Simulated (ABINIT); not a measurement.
Entries from a set of simulations; values are calculated unless marked as measured.

```
! title: Quasiparticle gap of PtSeS (P3m1) in ABINIT
! method: RPA screening on PBEsol with spin-orbit coupling, plane waves, norm-conserving pseudopotentials (and 2 further levels or steps)
! program: ABINIT 10.8.3
! settings of one run: cutoff 48 Ha, PseudoDojo fully relativistic 0.4 stringent, norm-conserving, ngkpt (3, 3, 2), nband 110, ecuteps 3.6 Ha, shiftk (0, 0, 0), symchi 1, awtr 1, frequency ppm, 3×3×2 k-mesh
! notes: The program’s warnings: Neglecting <n,k|[Vnl,iqr]|m,k> and nproc spkpt=  >= nkpt= * nsppol=. The cell and positions are those that the Materials Project relaxed with its own functionals (PBE, PBE+U or r2SCAN), kept fixed. Limits: screening head approximate; d states lean on the start. Only 2 of the mesh’s irreducible points were corrected, so a valley elsewhere could overtake. Bands and cutoff are finite, so the gap is not at the basis limit. The miss can reach some tenths of an eV and take either sign; the mesh is an error of its own. The 3×3×2 mesh is coarse for this cell, which bears on the long-range parts of exchange and screening.
! PBEsol gap: 0.39 eV, indirect
! G0W0 gap on the mesh: 1.14 eV
! GW settings: 3×3×2 mesh, 110 bands, screening to 98 eV, Godby-Needs plasmon pole
! known limits: not at the basis limit; screening head approximate; d states lean on the start; coarse k mesh
CELL_PARAMETERS angstrom
3.68248 0.00000 0.00000
-1.84124 3.18912 0.00000
0.00000 0.00000 5.42638
ATOMIC_POSITIONS crystal
Pt 0.33333 0.66667 0.00807
Se 0.00000 0.00000 0.76167
S 0.66667 0.33333 0.23026
```

Wall times in the study that this comes from, which may hold more runs than are used here (ABINIT, PBEsol, spin-orbit, PtSeS, 3 atoms, cutoff 48 Ha), on shared hosts:

| run | k-mesh | bands | screening cutoff | frequencies | hardware | wall time |
| --- | --- | --- | --- | --- | --- | --- |
| SCF | 6×6×4 | – | – | – | 8 MPI ranks of Arm Neoverse N1 | 7.3 min |
| bands | – | – | – | – | 8 MPI ranks of Arm Neoverse N1 | 4.7 min |
| states at fixed density | 3×3×2 | 120 | – | – | 6 MPI ranks of Arm Neoverse N1 | 2.9 min |
| screening | 3×3×2 | 110 | 3.6 Ha | plasmon pole | 8 MPI ranks of Arm Neoverse N1 | 65 s |
| G0W0 self-energy | 3×3×2 | 110 | 3.6 Ha | plasmon pole | 8 MPI ranks of Arm Neoverse N1 | 36 s |

Each time is that of one step. Some steps read the files of earlier runs, which need not all be listed here.

[Paths, hosts, dates, memory and timing lines, banners, echoed tables and standing remarks are left out of the program output.]

[Logs are printed without paths, hosts, clocks, repeated set-up lines and the standing remarks that a program may print on its own settings, such as how far it seeks lower states.]

[Runs of the session that timed out or met a known fault of the program may be left out.]

[Hosts, paths, dates, database ids (printed as entryN), source tags and the programs' standing remarks are cut or masked in the printed files.]

[G0W0 gaps are taken among the corrected bands and points alone; a level outside them can change the order at an edge.]

[Where the unnamed code stands beside ABINIT at settings called matched, ABINIT's density can come from a denser mesh and the files from another edition; pairs whose starting gaps differed by over 0.03 eV were left out, so agreement reads better than it is.]
